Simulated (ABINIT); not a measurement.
## Selenium (P3_121, 3 atoms a cell): G0W0 with and without spin-orbit coupling

Is the spin-orbit change of the gap of Selenium (P3_121, 3 atoms a cell) the same in DFT and in GW?

Main program and level: ABINIT 10.8.3; PBE and many-body steps on it, plane waves.

**The experiments to reproduce.**

- Gap 1.68 eV: quasiparticle gap from dI/dV; STS; 78 K; film (ultrathin trigonal Se film on Te film) (“Selenium / Tellurium Two-Dimensional Structures: from Isovalent Se Dopants in Te to Atomically Thin Se Films”, 2023, arxiv:2307.02723).

- Gap 1.95 ± 0.04 eV: optical gap from Tauc plot, consistent with EQE derivative; UV-vis absorption; film (evaporated film annealed at 200 C for 2 min) (“Ultrathin high band gap solar cells with improved efficiencies from the world’s oldest photovoltaic material”, 2017, pmc:5613033).

Report form: the programs' logs are mostly left out.

### 1. The starting structure

It takes space group P3_121 (No. 152, trigonal). The conventional cell has a = 4.366 Å, b = 4.366 Å, c = 4.954 Å, α = 90.00°, β = 90.00°, γ = 120.00°. Nearest to Se lie 2 Se at 2.37 Å.

The cell and positions come from the Crystallography Open Database and are kept as given unless a step says otherwise.

### 2. Empty states on the mesh, 3×3×2 mesh, 100 bands

This step: ABINIT 10.8.3; DFT, PBE, plane waves, norm-conserving pseudopotentials.

The sums over transitions need many empty states on a uniform mesh; this step solves for them.

Input file run.abi:

```
acell 3*1.0 Angstrom
rprim 
  4.366199999998 0.000000000000 0.000000000000
  -2.183099999999 3.781240118002 0.000000000000
  0.000000000000 0.000000000000 4.953600000000
ntypat 1
znucl 34
natom 3
typat 1 1 1
xred 
  0.225400000000 0.000000000000 0.333333333333
  0.000000000000 0.225400000000 0.666666666667
  0.774600000000 0.774600000000 -0.000000000000
pp_dirpath "pseudos"
pseudos "Se.upf"
ecut 48
ngkpt 3 3 2
nshiftk 1
shiftk 0 0 0
kptopt 1
chksymbreak 0
iscf -2
irdden 1
istwfk *1
nband 100
nbdbuf 8
tolwfr 1e-09
nstep 60
prtvol 0
indata_prefix "in"
outdata_prefix "out"
tmpdata_prefix "tmp"
```

On the command line:

```
OMP_NUM_THREADS=1 mpirun -n 6 abinit run.abi > log
```

Wall time 38 s (6 MPI ranks of Arm Neoverse N1, shared host); peak memory 0.57 GiB.

This step gave:

* gap: 1.261 eV
* k of the valence top: 0.3333, 0.3333, 0.5
* k of the conduction bottom: 0.3333, 0.3333, 0.5
* least direct gap: 1.261 eV
* k points computed: 6
* lowest point of the top converged band, above the valence top: 37.47 eV

On this mesh the gap is 1.261 eV.

The density comes from a self-consistent run that is not shown.

### 3. Screening, 3×3×2 mesh, 92 bands, screening to 98 eV

The RPA dielectric matrix is built and inverted for each q.

This step: RPA screening on PBE, plane waves, norm-conserving pseudopotentials.

run.abi: that of step 2 with these lines changed.

```diff
@@ -21,10 +21,11 @@
 chksymbreak 0
-iscf -2
-irdden 1
 istwfk *1
-nband 100
-nbdbuf 8
-tolwfr 1e-09
-nstep 60
-prtvol 0
+occopt 1
+irdwfk 1
+optdriver 3
+nband 92
+ecuteps 3.6
+inclvkb 0
+awtr 1
+symchi 1
 indata_prefix "in"
```

On the command line:

```
OMP_NUM_THREADS=1 mpirun -n 8 abinit run.abi > log
```

Run time: 32 s. Hardware: 8 MPI ranks; peak memory 2.7 GiB.

This step gave:

| Property | Result |
| --- | --- |
| ε∞ with local fields, on this mesh, along the program's q direction | 19.34 |
| the same without local fields | 22.10 |
| plasma frequency | 34.84 eV |
| plane waves in the screening matrix | 175 |

Local fields lower ε∞ by 12 %. On a Γ-centred mesh this coarse the value itself is usually too large, while a short band sum pulls it down.

### 4. Scalar-relativistic

The self-energy is evaluated for the states that the input lists, and the levels follow from it, in one-shot runs by the linearised quasiparticle equation.

This step: G0W0 on PBE, plane waves, norm-conserving pseudopotentials.

run.abi: that of step 3 with these lines changed.

```diff
@@ -24,8 +24,17 @@
 irdwfk 1
-optdriver 3
+optdriver 4
 nband 92
+gwcalctyp 0
+ecutsigx 48
+symsigma 1
+nkptgw 2
+kptgw 
+  0.3333333333 0.3333333333 0.5000000000
+  0.0000000000 0.0000000000 0.0000000000
+bdgw 
+  35 39
+  34 38
 ecuteps 3.6
-inclvkb 0
-awtr 1
-symchi 1
+irdscr 1
+ppmodel 1
 indata_prefix "in"
```

Elapsed: 8.1 s, on 8 MPI ranks; peak memory 1.4 GiB; 64 s of CPU time.

This step gave:

```
G0W0 gap on the points computed              : 1.884 eV
starting gap on the mesh                     : 1.261 eV
k of the valence top                         : 0.3333, 0.3333, 0.5
k of the conduction bottom                   : 0.3333, 0.3333, 0.5
Z at the valence top                         : 0.789
Z at the conduction bottom                   : 0.793
least direct G0W0 gap on the computed points : 1.884 eV
```

The gap on the mesh goes from 1.26 eV to 1.88 eV, a correction of +0.62 eV.

### 5. Empty states on the mesh, 3×3×2 mesh, 202 bands

This step: DFT, PBE with spin-orbit coupling, plane waves, norm-conserving pseudopotentials.

run.abi: that of step 4 with these lines changed.

```diff
@@ -16,2 +16,3 @@
 ecut 48
+nspinor 2
 ngkpt 3 3 2
@@ -21,20 +22,10 @@
 chksymbreak 0
+iscf -2
+irdden 1
 istwfk *1
-occopt 1
-irdwfk 1
-optdriver 4
-nband 92
-gwcalctyp 0
-ecutsigx 48
-symsigma 1
-nkptgw 2
-kptgw 
-  0.3333333333 0.3333333333 0.5000000000
-  0.0000000000 0.0000000000 0.0000000000
-bdgw 
-  35 39
-  34 38
-ecuteps 3.6
-irdscr 1
-ppmodel 1
+nband 202
+nbdbuf 18
+tolwfr 1e-09
+nstep 60
+prtvol 0
 indata_prefix "in"
```

On the command line:

```
OMP_NUM_THREADS=1 mpirun -n 6 abinit run.abi > log
```

Wall time 4.9 min (6 MPI ranks); peak memory 0.87 GiB.

This step gave:

| Item | Value |
| --- | --- |
| gap | 1.137 eV |
| k of the valence top | 0.3333, 0.3333, 0.5 |
| k of the conduction bottom | 0.3333, 0.3333, 0.5 |
| least direct gap | 1.137 eV |
| k points computed | 6 |
| lowest point of the top converged band, above the valence top | 37.35 eV |

On this mesh the gap is 1.137 eV.

The density comes from a self-consistent run that is not shown, made with spin-orbit coupling and fully relativistic files.

### 6. Screening, 3×3×2 mesh, 184 bands, screening to 98 eV

This step: RPA screening on PBE with spin-orbit coupling, plane waves, norm-conserving pseudopotentials.

run.abi: that of step 5 with these lines changed.

```diff
@@ -22,10 +22,11 @@
 chksymbreak 0
-iscf -2
-irdden 1
 istwfk *1
-nband 202
-nbdbuf 18
-tolwfr 1e-09
-nstep 60
-prtvol 0
+occopt 1
+irdwfk 1
+optdriver 3
+nband 184
+ecuteps 3.6
+inclvkb 0
+awtr 1
+symchi 1
 indata_prefix "in"
```

On the command line:

```
OMP_NUM_THREADS=1 mpirun -n 8 abinit run.abi > log
```

It took 6.2 min on 8 MPI ranks; peak memory 8.9 GiB; 49 min of CPU time.

This step gave:

- ε∞ with local fields, on this mesh, along the program's q direction: 19.96
- the same without local fields: 22.75
- plasma frequency: 34.84 eV
- plane waves in the screening matrix: 175

### 7. With spin-orbit coupling

This step: G0W0 on PBE with spin-orbit coupling, plane waves, norm-conserving pseudopotentials.

run.abi: that of step 6 with these lines changed.

```diff
@@ -25,8 +25,17 @@
 irdwfk 1
-optdriver 3
+optdriver 4
 nband 184
+gwcalctyp 0
+ecutsigx 48
+symsigma 0
+nkptgw 2
+kptgw 
+  0.3333333333 0.3333333333 0.5000000000
+  0.0000000000 0.0000000000 0.0000000000
+bdgw 
+  69 75
+  69 76
 ecuteps 3.6
-inclvkb 0
-awtr 1
-symchi 1
+irdscr 1
+ppmodel 1
 indata_prefix "in"
```

It took 88 s on 8 MPI ranks; peak memory 3.4 GiB; 12 min of CPU time.

Numbers from this step:

```yaml
g0w0_gap_on_the_points_computed: 1.752 eV
starting_gap_on_the_mesh: 1.137 eV
k_of_the_valence_top: 0.3333, 0.3333, 0.5
k_of_the_conduction_bottom: 0.3333, 0.3333, 0.5
z_at_the_valence_top: 0.789
z_at_the_conduction_bottom: 0.793
least_direct_g0w0_gap_on_the_computed_points: 1.752 eV
```

Against G0W0 in ABINIT (3×3×2 mesh, 92 bands, screening to 98 eV, Godby-Needs plasmon pole), the gap moves by −0.132 eV.

### 8. The runs together

Times are wall times on 8 MPI ranks of Arm Neoverse N1, shared host, good to a factor of about two. A run's time includes the screening step that it read.

```
                     run   mesh  bands  screening cutoff (eV)  DFT gap (eV)  gap on the mesh (eV)  direct (eV)  ε∞ used     time
     scalar-relativistic  3×3×2     92                     98         1.261                 1.884        1.884    19.34     40 s
with spin-orbit coupling  3×3×2    184                     98         1.137                 1.752        1.752    19.96  7.6 min
```

### 9. What came out

* scalar-relativistic: 1.884 eV
* with spin-orbit coupling: 1.752 eV
* known limits: not at the basis limit; screening head approximate; no spin-orbit coupling in some runs; coarse k mesh

**Reading.** With spin-orbit coupling: −0.132 eV against scalar-relativistic, −0.124 eV of it in the start. Against experiment, by with spin-orbit coupling: the gap of 1.75 eV lies +0.07 eV from the measured 1.68 eV (electronic, 78 K, 2023); the gap of 1.75 eV lies −0.20 eV from the measured 1.95 ± 0.04 eV (optical, 2017). An exciton line or allowed optical edge lies below the quasiparticle gap by the binding energy; a forbidden edge can push the onset above it. These are gaps on the mesh, at modest bands and cutoff. The calculation has static nuclei and no excitons; a measured gap holds zero-point and thermal motion, which mostly lowers it. Bands and cutoff are finite, so the gap is not at the basis limit. The miss can reach some tenths of an eV and take either sign; the mesh is an error of its own. In the G0W0 runs levels were corrected at 2 k points alone, so a gap called «on the mesh» is the least over those, and an edge elsewhere would be missed. The 3×3×2 mesh is coarse for this cell, which bears on the long-range parts of exchange and screening. The long-wavelength limit of the screening leaves out the non-local commutator, which shifts ε∞.

[Paths, hosts, dates, memory and timing lines, banners, echoed tables and standing remarks are left out of the program output.]

[Logs are printed without paths, hosts, clocks, repeated set-up lines and the standing remarks that a program may print on its own settings, such as how far it seeks lower states.]

[Runs of the session that timed out or met a known fault of the program may be left out.]

[Hosts, paths, dates, database ids (printed as entryN), source tags and the programs' standing remarks are cut or masked in the printed files.]

[G0W0 gaps are taken among the corrected bands and points alone; a level outside them can change the order at an edge.]

[Where the unnamed code stands beside ABINIT at settings called matched, ABINIT's density can come from a denser mesh and the files from another edition; pairs whose starting gaps differed by over 0.03 eV were left out, so agreement reads better than it is.]
